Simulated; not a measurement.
# Polarisability and absorbance of two-dimensional GeI2 (model structure)

Aim: how much light one layer of GeI2 (model structure) absorbs, and at which energies. The cell was made here by substitution or stacking, whether or not such a phase is known.

Program: an electronic-structure code. Level of theory: DFT, PBE, plane-wave PAW, default files, scalar-relativistic, independent-particle optical response without local fields. Results are calculated unless marked as measured.

### 1. Set-up

The cell holds 3 atoms: 2 I and 1 Ge. Cell: a = 4.306 Å, b = 4.306 Å, c = 30.816 Å, α = 90.0°, β = 90.0°, γ = 120.0°. All Pb replaced by Ge in a single layer of PbI2. Vacuum lies along c. The height across the vacuum is the one that the program set for its solve, not the one typed.

### 2. Relaxation

The structure was built or cut out here, so it is relaxed before any spectrum is computed.

This step: DFT, PBE, plane-wave PAW, default files, scalar-relativistic, relaxation.

Contents of input.yaml:

```yaml
crystal:
  lattice:
    - [4.30550519, 0.0, 0.0]
    - [-2.15275259, 3.72867687, 0.0]
    - [0.0, 0.0, 19.712828]
  atoms:
    - { symbol: I, position: [0.33333333, 0.66666667, 0.41102439] }
    - { symbol: I, position: [0.66666667, 0.33333333, 0.58897561] }
    - { symbol: Ge, position: [0.0, 0.0, 0.5] }
  periodic: [true, true, false]
kpoints:
  mp_grid: { grid: [7, 7, 1] }
scf:
  occupations: { method: fermi_dirac, width: 0.05 }
hamiltonian:
  xc: pbe
  pseudopotentials: { kind: paw }
output:
  forces: true
  stress: true
relax:
  f_tol: 0.02
  max_steps: 50
  cell: {}
```

On the command line:

```bash
> dft run input.yaml --threads 4 --pin off --max-ram 8192MiB --backend cpu --events-out ev --progress --plain --runs-dir out
```

Numbers of over 12 decimals in the logs are rounded to 6 here.

Output:

```text
Warning: crystal.periodic: the lattice vector that does not repeat stood 0.000° off the slab's normal, 19.713 Å along it as the deck builds it. The run solves the slab on a vector along the normal, 30.816 Å long, with every atom where it was (on the deck's vector they left 16.20 Å outside them, and the widest stretch free of ions among them is 1.75 Å). A fractional position that the run reports is one of the run's ce [...]
crystal.periodic: the lattice vector that does not repeat stood 0.000° off the slab's normal, 19.713 Å along it as the deck builds it. The run solves the slab on a vector along the normal, 30.816 Å long, with every atom where it was (on the deck's vector they left 16.20 Å outside them, and the widest stretch free of ions among them is 1.75 Å). A fractional position that the run reports is one of the run's cell, which [...]
Engine: dft, x86_64-unknown-linux-gnu
Pseudopotentials: kind: paw
Pseudopotential: I, paw, valence charge 17, recommended cutoff 420 eV (normal), I.paw
Pseudopotential: Ge, paw, valence charge 14, recommended cutoff 420 eV (normal), Ge.paw
Functional definition: PBE
  parameter kappa = 0.804
  parameter beta = 0.066725
  exchange = pbe_x(kappa = kappa, mu = beta*pi^2/3)
  correlation = pbe_c(beta = beta)
Crystal: 3 atoms, lattice volume = 494.713 Å³
Basis set: ecut = 420 eV, 9601 PW (Γ), exchange–correlation on 60×60×432 points (8 copies of the dense FFT grid, shifted against one another)
Bands: 29, of which v1, the nominal top of the filled ones, is band 24 counted from 1 (23 counted from 0)
Symmetry: 12 space group operations
Space group: P-3m1 (ITA 164), of the structure as read, at distance tolerance 7.9e-5 Å
k-points: 8 of 49
Non-local potential: I, projectors of the file, l = 0: 2, l = 1: 2, l = 2: 2, l = 3: 2
Non-local potential: Ge, projectors of the file, l = 0: 2, l = 1: 2, l = 2: 3, l = 3: 1
PAW form: soft (Blöchl's): semilocal exchange-correlation on the pseudo side does not see the compensation charge
PAW one-centre angular grid: I, 590 points (default); XC on 64 Gauss nodes
PAW one-centre angular grid: Ge, 590 points (default); XC on 64 Gauss nodes
Initial density: superposition of atomic densities (neutral atoms: chi_scale 0, normalization atom), corrected by the library's trained network
Initial wavefunctions: pseudopotential atomic-orbital guess
Functional: x = pbe(κ = 0.804, μ = 0.219515), c = pbe(β = 0.066725)
SCF iter   1: F=—  HF=-19321.835825 eV  |F-HF|=—  |Δ(HF+E_count)|=         —  Δρ=5.17e-4  dr2=1.46e-3  ethr=1.77e-3  ⟨swp⟩=13.8  Hψ=1519  notcnv=0
preconditioner: auto → Resta (q_TF=auto, 1.849 Å⁻¹)  ε∞=1.6  [insulator: Δε(μ)=2.136 eV  Ē_g=8.984 eV  σ=0.050 eV  W_gap=1.00  n_scr=60 (ndim 8)  ℏωp=7.1 eV  f_vac=0.761  D(μ)=0.00/eV (n_scr^D=0)  ε∞_Penn≈1.6  vacuum switching on, ρ_ref=5.9e-3 e/Å³]
SCF iter   2: F=—  HF=-19321.834403 eV  |F-HF|=—  |Δ(HF+E_count)|=   1.42e-3  Δρ=2.82e-4  dr2=3.46e-4  ethr=3.03e-6  ⟨swp⟩=4.0  Hψ=619  notcnv=0  defer=6
SCF iter   3: F=—  HF=-19321.834740 eV  |F-HF|=—  |Δ(HF+E_count)|=   3.37e-4  Δρ=1.32e-4  dr2=8.80e-5  ethr=7.22e-7  ⟨swp⟩=3.4  Hψ=543  notcnv=0  defer=6
SCF iter   4: F=—  HF=-19321.834793 eV  |F-HF|=—  |Δ(HF+E_count)|=   5.28e-5  Δρ=5.18e-5  dr2=2.05e-5  ethr=1.83e-7  ⟨swp⟩=3.0  Hψ=410  notcnv=0  defer=6
SCF iter   5: F=—  HF=-19321.834832 eV  |F-HF|=—  |Δ(HF+E_count)|=   3.92e-5  Δρ=1.78e-5  dr2=5.57e-6  ethr=4.26e-8  ⟨swp⟩=3.9  Hψ=510  notcnv=0  defer=6
SCF iter   6: F=—  HF=-19321.834833 eV  |F-HF|=—  |Δ(HF+E_count)|=   1.48e-6  Δρ=5.68e-6  dr2=2.64e-7  ethr=1.16e-8  ⟨swp⟩=3.0  Hψ=416  notcnv=0  defer=6
SCF iter   7: F=-19321.834835 eV  HF=-19321.834834 eV  |F-HF|=6.67e-8  |Δ(HF+E_count)|=   1.27e-6  Δρ=1.33e-6  dr2=1.15e-8  ethr=2.08e-10  ⟨swp⟩=6.8  Hψ=900  notcnv=0
SCF 1 converged in 7 iterations: F = -19321.834835 eV  dr2 = 1.15e-8
  greatest PAW one-centre occupation: 0.999 electrons in one spin orbital (limit 2), on the I atom at site 1 (counted from 0), in its partial waves of l = 2
relax step   1: F+E_penalty+E_count = -19321.83483455 eV  Δ(F+E_penalty+E_count) = +0.000e0 eV  max|allowed force component| = 5.050e-2 eV/Å  Δτ_max = 0.0000 Å  P = -0.128 N/m  Ω = 494.713 Å³  fix = [c, alpha, beta]  reactions: c -0.000 N/m  (7 SCF iters, dr2 threshold 1.00e-7 eV, accepted)
Crystal: 3 atoms, lattice volume = 494.728 Å³
Initial density: handed on by an earlier stage of this run
Initial wavefunctions: those handed on with the density
iter 1 solved again at ethr=1.13e-6 eV; its pass at ethr=3.10e-3 eV (dr2=5.44e-4 eV) is discarded
SCF iter   1: F=—  HF=-19321.835603 eV  |F-HF|=—  |Δ(HF+E_count)|=         —  Δρ=2.62e-4  dr2=5.54e-4  ethr=1.13e-6  ⟨swp⟩=3.0  Hψ=1240  notcnv=0
preconditioner: auto → Resta (q_TF=auto, 1.849 Å⁻¹)  ε∞=1.6  [insulator: Δε(μ)=2.110 eV  Ē_g=9.031 eV  σ=0.050 eV  W_gap=1.00  n_scr=60 (ndim 8)  ℏωp=7.1 eV  f_vac=0.763  D(μ)=0.00/eV (n_scr^D=0)  ε∞_Penn≈1.6  vacuum switching on, ρ_ref=5.9e-3 e/Å³]
SCF iter   2: F=—  HF=-19321.835499 eV  |F-HF|=—  |Δ(HF+E_count)|=   1.04e-4  Δρ=1.18e-4  dr2=1.12e-4  ethr=1.13e-6  ⟨swp⟩=3.0  Hψ=322  notcnv=0
SCF iter   3: F=—  HF=-19321.835403 eV  |F-HF|=—  |Δ(HF+E_count)|=   9.56e-5  Δρ=7.25e-5  dr2=1.40e-5  ethr=2.32e-7  ⟨swp⟩=4.0  Hψ=420  notcnv=0
SCF iter   4: F=—  HF=-19321.835402 eV  |F-HF|=—  |Δ(HF+E_count)|=   1.06e-6  Δρ=1.73e-5  dr2=7.09e-7  ethr=2.91e-8  ⟨swp⟩=2.0  Hψ=288  notcnv=0
SCF iter   5: F=-19321.835402 eV  HF=-19321.835402 eV  |F-HF|=4.13e-8  |Δ(HF+E_count)|=   2.15e-7  Δρ=2.48e-6  dr2=2.12e-8  ethr=3.32e-10  ⟨swp⟩=6.2  Hψ=916  notcnv=0
SCF 2 converged in 5 iterations: F = -19321.835402 eV  dr2 = 2.12e-8
relax step   2: F+E_penalty+E_count = -19321.83540233 eV  Δ(F+E_penalty+E_count) = -5.678e-4 eV  max|allowed force component| = 1.711e-2 eV/Å  Δτ_max = 0.0169 Å  P = +0.001 N/m  Ω = 494.728 Å³  energy of the carried Pulay correction = -3.514e-7 eV  fix = [c, alpha, beta]  reactions: c +0.000 N/m  (5 SCF iters, dr2 threshold 1.59e-7 eV, accepted)
Initial wavefunctions: pseudopotential atomic-orbital guess (no wavefunctions were taken with the density)
iter 1 solved again at ethr=2.23e-6 eV; its pass at ethr=3.10e-3 eV (dr2=1.07e-3 eV) is discarded
SCF iter   1: F=—  HF=-19321.835391 eV  |F-HF|=—  |Δ(HF+E_count)|=         —  Δρ=6.47e-6  dr2=2.56e-8  ethr=2.23e-6  ⟨swp⟩=4.2  Hψ=2193  notcnv=0
eigensolver tolerance schedule: the retry pair's looser diagonalisation over-reported the residual by 41865.48 of it (diagonalisation noise at an unbounded share of the residual, at the tolerance the schedule requests for it); recorded, not acted on — ethr = c·dr2/N_el stays at c = 1.0e-1
preconditioner: auto → Resta (q_TF=auto, 1.849 Å⁻¹)  ε∞=1.6  [insulator: Δε(μ)=2.116 eV  Ē_g=9.033 eV  σ=0.050 eV  W_gap=1.00  n_scr=60 (ndim 8)  ℏωp=7.1 eV  f_vac=0.762  D(μ)=0.00/eV (n_scr^D=0)  ε∞_Penn≈1.6  vacuum switching on, ρ_ref=5.9e-3 e/Å³]
SCF iter   2: F=—  HF=-19321.835368 eV  |F-HF|=—  |Δ(HF+E_count)|=   2.29e-5  Δρ=3.29e-6  dr2=1.42e-8  ethr=5.34e-11  ⟨swp⟩=5.0  Hψ=764  notcnv=0
SCF iter   3: F=—  HF=-19321.835386 eV  |F-HF|=—  |Δ(HF+E_count)|=   1.83e-5  Δρ=1.85e-6  dr2=4.04e-9  ethr=2.95e-11  ⟨swp⟩=2.2  Hψ=346  notcnv=0
SCF iter   4: F=—  HF=-19321.835400 eV  |F-HF|=—  |Δ(HF+E_count)|=   1.45e-5  Δρ=5.02e-7  dr2=1.14e-9  ethr=8.41e-12  ⟨swp⟩=3.2  Hψ=390  notcnv=0
SCF iter   5: F=—  HF=-19321.835402 eV  |F-HF|=—  |Δ(HF+E_count)|=   1.58e-6  Δρ=2.07e-7  dr2=1.15e-10  ethr=2.38e-12  ⟨swp⟩=3.9  Hψ=463  notcnv=0
SCF iter   6: F=-19321.835402 eV  HF=-19321.835402 eV  |F-HF|=1.16e-7  |Δ(HF+E_count)|=   2.23e-7  Δρ=8.94e-8  dr2=1.42e-11  ethr=1.00e-12  ⟨swp⟩=7.4  Hψ=1310  notcnv=0
SCF 3 converged in 6 iterations: F = -19321.835402 eV  dr2 = 1.42e-11
relax step   3: F+E_penalty+E_count = -19321.83540233 eV  Δ(F+E_penalty+E_count) = -2.190e-9 eV  max|allowed force component| = 1.710e-2 eV/Å  Δτ_max = 0.0000 Å  P = +0.001 N/m  Ω = 494.728 Å³  fix = [c, alpha, beta]  reactions: c +0.000 N/m  stress off target by 8.77e-4 N/m on what of the cell is left free  SCF on the basis re-selected at this cell (its energy is not comparable with the rows above)  (6 SCF iters)
basis re-selected at this cell: Δ(F+E_penalty+E_count) = -2.190e-9 eV, ΔP = +0.000 N/m vs the last step (what re-selecting the basis moved, of the pressure what is left beyond the Pulay correction that the steps carried, after the strain that the cell walked since its last selection, with what the two solves' SCF thresholds leave and, on support functions, any second-order correction that the steps lacked; it is no m [...]
SCF converged after 6 iterations
Free energy (F): -19321.835402 eV
Harris-Foulkes:  -19321.835402 eV  (|F-HF|=1.16e-7)
Internal energy: -19321.835402 eV  (E = F + TS)
E sigma→0 (E₀):  -19321.835402 eV
Fermi energy:    -4.884053 eV
--- Per-component energies (eV) ---
  E_band       = -1490.872671
  E_kinetic    = 484.331774
  E_local      = -83383.210730  (includes V_loc(G=0)·N_el)
  E_nonlocal   = 229.877566
  E_hartree    = 41314.385157
  E_xc         = -330.105809
  E_vxc        = -319.242019  (∫ρ·V_xc dr)
  E_paw        = -11644.392424  (= ΣΔE_a)
  E_vpaw       = -1131.399920  (= ΣTr[D̂ρ^β])
  E_aug_tail   = 0.000294  (compensation charges beyond the density's cutoff)
  E_ewald      = 34007.278770
  E_smearing   = -0.000000  (= −TS)
  E_closure    = -0.000000  (closes the sum)
  Σ components = -19321.835402   (vs F -19321.835402, Δ=0.00e0)
--- Forces (eV/Å), atoms counted from 1 ---
  atom   1  I      0.00000000    -0.00000000    -0.01710102
  atom   2  I      0.00000000     0.00000000     0.01710102
  atom   3  Ge     0.00000000     0.00000000     0.00000000
  max |Σ_I F_I| component: 4.63e-18 eV/Å
--- 2D stress c σ (N/m, compression-positive) ---
        0.000877      -0.000000      -0.000000
       -0.000000       0.000877      -0.000000
       -0.000000      -0.000000       0.000000
  P = ½ c Tr σ = 0.0009 N/m
--- Relaxed structure (2 steps of the walk, 2 accepted, 1 SCFs on fresh bases) ---
  F+E_penalty+E_count = -19321.83540233 eV   max|allowed force component| = 1.710e-2 eV/Å   (the final SCF, on the basis selected at the relaxed cell)
  cell:  # Å, volume = 494.7275 Å³
    - [4.305570, -2.8867948670736138e-9, 0]
    - [-2.152785, 3.728733, 0]
    - [0, 0, 30.815844]
  atoms:
    - { symbol: I, position: [0.333333, 0.666667, 0.263481] }
    - { symbol: I, position: [0.666667, 0.333333, 0.376217] }
    - { symbol: Ge, position: [0, 0, 0.319849] }
```

Elapsed: 5.6 s, on 4 threads of Intel Xeon Platinum 8375C at 2.90GHz (Ice Lake), shared host; peak memory 0.9 GiB; 19 s of CPU time.

With the open boundary the program solves in a cell lengthened to 30.8 Å along the normal; volumes below are of that cell.

Step by step:

| step | energy less that of the first step (eV) | largest force component (eV/Å) | volume (Å³) |
| --- | --- | --- | --- |
| 1 | 0.0000 | 0.0505 | 494.71 |
| 2 | -0.0006 | 0.0171 | 494.73 |
| 3* | -0.0006 | 0.0171 | 494.73 |

Relaxation steps marked * repeat the geometry before them on a plane-wave basis chosen anew for their cell, so energy and pressure can jump there.

Forces are held to the 12 operations that the run works with; a distortion that breaks them can't arise in this run.

| cell as run | before | after | change |
| --- | --- | --- | --- |
| a (Å) | 4.306 | 4.306 | +0.0 % |
| b (Å) | 4.306 | 4.306 | +0.0 % |

The atoms that moved most (Å, along periodic axes as changes of fractional coordinates times the final cell, across vacuum about the mean position):

| atom | dx | dy | dz | length |
| --- | --- | --- | --- | --- |
| I1 | 0.000 | 0.000 | 0.017 | 0.017 |
| I2 | 0.000 | 0.000 | -0.017 | 0.017 |

Final coordinates:

```xyz
3
Lattice="4.3056 0.0000 0.0000 -2.1528 3.7287 0.0000 0.0000 0.0000 30.8158" Properties=species:S:1:pos:R:3
I     0.0000    2.4858    8.1194
I     2.1528    1.2429   11.5934
Ge    0.0000    0.0000    9.8564
```

### 3. Ground state and bands

The self-consistent density comes first; it also tells whether there is a gap, which decides the occupations and the need for a Drude term.

This step: DFT, PBE, plane-wave PAW, default files, scalar-relativistic, ground state.

The cell differs from the one that the last finished run ended in (c 30.816 → 18.470 Å).

Contents of input.yaml:

```yaml
crystal:
  lattice:
    - [4.3055703597, -2.9e-09, 0.0]
    - [-2.1527851774, 3.7287333108, 0.0]
    - [0.0, 0.0, 18.47]
  atoms:
    - { symbol: I, position: [0.3333333333, 0.6666666667, 0.405954154] }
    - { symbol: I, position: [0.6666666667, 0.3333333333, 0.594045846] }
    - { symbol: Ge, position: [0.0, 0.0, 0.5] }
kpoints:
  mp_grid: { grid: [7, 7, 1] }
  band_path:
    path:
      - [0.0, 0.0, 0.0]
      - [0.5, 0.0, 0.0]
      - [0.33333333, 0.33333333, 0.0]
      - [0.0, 0.0, 0.0]
    npoints: 20
scf:
  occupations: { method: fermi_dirac, width: 0.05 }
  n_extra_bands: 7
hamiltonian:
  xc: pbe
  pseudopotentials: { kind: paw }
output:
  forces: true
  stress: true
  populations: true
  write_bands: true
  write_density: true
  write_potential: true
  elf: true
  volumetric_format: npy
```

Output:

```text
[...]
Crystal: 3 atoms, lattice volume = 296.523 Å³
Basis set: ecut = 420 eV, 5767 PW (Γ), exchange–correlation on 60×60×250 points (8 copies of the dense FFT grid, shifted against one another)
Bands: 31, of which v1, the nominal top of the filled ones, is band 24 counted from 1 (23 counted from 0)
Symmetry: 12 space group operations
[...]
k-points: 8 of 49
[...]
SCF iter   1: F=—  HF=-19321.834895 eV  |F-HF|=—  |Δ(HF+E_count)|=         —  Δρ=6.85e-4  dr2=1.47e-3  ethr=1.77e-3  ⟨swp⟩=9.4  Hψ=1323  notcnv=0
[...]
SCF iter   8: F=-19321.835403 eV  HF=-19321.835403 eV  |F-HF|=1.04e-8  |Δ(HF+E_count)|=   8.50e-9  Δρ=4.82e-7  dr2=4.78e-10  ethr=1.79e-10  ⟨swp⟩=10.2  Hψ=1644  notcnv=0
SCF 1 converged in 8 iterations: F = -19321.835403 eV  dr2 = 4.78e-10
[...]
NSCF: frozen V_eff on 61 k-points
WARN: The output density's exchange-correlation potential varies sharply where the density is thin. Do not read a vacuum level from v_tot or v_xc, or from such a field of the output density. On a cell that repeats whose density bears no net charge and no dipole along the vacuum's axis use v_es (v_loc + v_h of the components); under efield.dipole_correction with no amplitude use v_es + v_field, which holds any externa [...]
SCF converged after 8 iterations
an eigenvalue changed by more than its tolerance at an iteration that met the thresholds in force, so the SCF went on 1 time: the last check found none over its tolerance
Free energy (F): -19321.835403 eV
[...]
Internal energy: -19321.835403 eV  (E = F + TS)
E sigma→0 (E₀):  -19321.835403 eV
Fermi energy:    -0.746634 eV
[...]
--- Forces (eV/Å), atoms counted from 1 ---
  atom   1  I      0.00000000    -0.00000000    -0.01709863
  atom   2  I     -0.00000000     0.00000000     0.01709863
  atom   3  Ge     0.00000000     0.00000000     0.00000000
  max |Σ_I F_I| component: 4.63e-18 eV/Å
--- Stress (GPa, compression-positive) ---
        0.000474      -0.000000       0.000000
       -0.000000       0.000474      -0.000000
        0.000000      -0.000000       0.032128
  P = ⅓ Tr σ = 0.0110 GPa (0.110 kbar)
--- Band table (eV; the first three rows and the last of 8) ---
  k-point 0: bands = [... 20 lower, -2.8728, -2.6354, -2.6354, -2.3976, 0.2523, 0.9067, 0.9067, 3.4967, ... 3 higher]
  k-point 1: bands = [... 20 lower, -3.2378, -3.1089, -2.5546, -1.8797, 0.6564, 1.1419, 1.1909, 3.7993, ... 3 higher]
  k-point 2: bands = [... 20 lower, -3.7111, -3.0402, -2.6486, -2.1758, 0.9772, 1.5466, 1.9187, 3.9001, ... 3 higher]
  k-point 7: bands = [... 20 lower, -4.4438, -3.2382, -2.9567, -2.0454, 1.5842, 2.0090, 2.1452, 5.0374, ... 3 higher]
--- Löwdin populations: 3 sites ---
  site symbol       q [e]
     0      I     17.0381
     1      I     17.0381
     2     Ge     13.8397
  spilling = 0.001753 (of n_electrons = 48.000000)
```

It took 4.3 s on 4 threads; peak memory 0.76 GiB; 15 s of CPU time.

The column dr2 measures how far the density is from self-consistency, as an energy; F and HF (Harris–Foulkes) agree once it is small.

Read-outs, printed or worked out from the files:

```
free energy                  : -19321.8354 eV
Fermi energy                 : -0.7466 eV
gap by band count            : 2.116 eV
electrons                    : 48
symmetry operations          : 12
gap on the k-mesh            : 2.116 eV
gap on the path              : 2.091 eV
least direct gap on the path : 2.537 eV
```

There is a gap, 2.09 eV on the path, so no carriers' term is needed. The cell is left with forces up to 0.02 eV/Å after its relaxation.

The electronic bands at the labelled points (eV, zero at the Fermi level; v1 is the highest filled band, c1 the lowest empty one):

| point | v4 | v3 | v2 | v1 | c1 | c2 | c3 | c4 |
| --- | --- | --- | --- | --- | --- | --- | --- | --- |
| Γ | -2.13 | -1.89 | -1.89 | -1.65 | 1.00 | 1.65 | 1.65 | 4.24 |
| halfway | -2.86 | -2.32 | -1.87 | -1.29 | 1.64 | 2.20 | 2.56 | 4.69 |
| M | -3.28 | -2.31 | -2.04 | -1.95 | 1.85 | 2.52 | 2.83 | 4.23 |
| halfway | -3.50 | -2.35 | -2.28 | -1.47 | 2.37 | 2.48 | 2.81 | 4.80 |
| K | -3.93 | -2.34 | -2.34 | -1.32 | 2.57 | 2.57 | 2.98 | 6.04 |
| halfway | -2.78 | -2.38 | -2.09 | -1.15 | 1.88 | 2.38 | 2.51 | 4.89 |
| Γ | -2.13 | -1.89 | -1.89 | -1.65 | 1.00 | 1.65 | 1.65 | 4.24 |

Electrostatic potential energy in the ca plane at fractional y = 0.000, with atoms of Ge within 0.2 Å of it. With pseudopotentials it is smooth inside the atoms' cores, unlike the true potential.

Ten even steps from '0' (-17 eV) to '9' (4 eV), each cell a mean:
```
99999999999999999985000037999999999999999999
99999999999999999987300168999999999999999999
99999999999999999888765688899999999999999999
99999999999999998778888887789999999999999999
99999999999999998667899887678999999999999999
99999999999999998767889887678999999999999999
99999999999999998888877888889999999999999999
99999999999999999988633478899999999999999999
99999999999999999986100048999999999999999999
99999999999999999985000027999999999999999999
```
Atoms in or near the plane, at fractional coordinates: Ge at (0.50, 0.00).

ELF in the ca plane at fractional y = 0.000, with atoms of Ge within 0.2 Å of it. It is the smooth field of the valence electrons, not physical close to the nuclei.

Ten even steps from '0' (0.00) to '9' (0.76), each cell a mean:
```
00000000000000000014521353000000000000000000
00000000000000011223555542221000000000000000
00000000000000246664444445665310000000000000
00000000000002479997421368998631000000000000
00000000000013689999511379999741000000000000
00000000000002589998511379999741000000000000
00000000000001368886332357887420000000000000
00000000000000123443455543443100000000000000
00000000000000000114543552100000000000000000
00000000000000000014410353000000000000000000
```
Atoms in or near the plane, at fractional coordinates: Ge at (0.50, 0.00).

(Part 1 of 2 ends here.)

[Logs are printed without paths, hosts, clocks, repeated set-up lines and the standing remarks that a program may print on its own settings, such as how far it seeks lower states.]

[Hosts, paths, dates, database ids (printed as entryN), source tags and the programs' standing remarks are cut or masked in the printed files.]
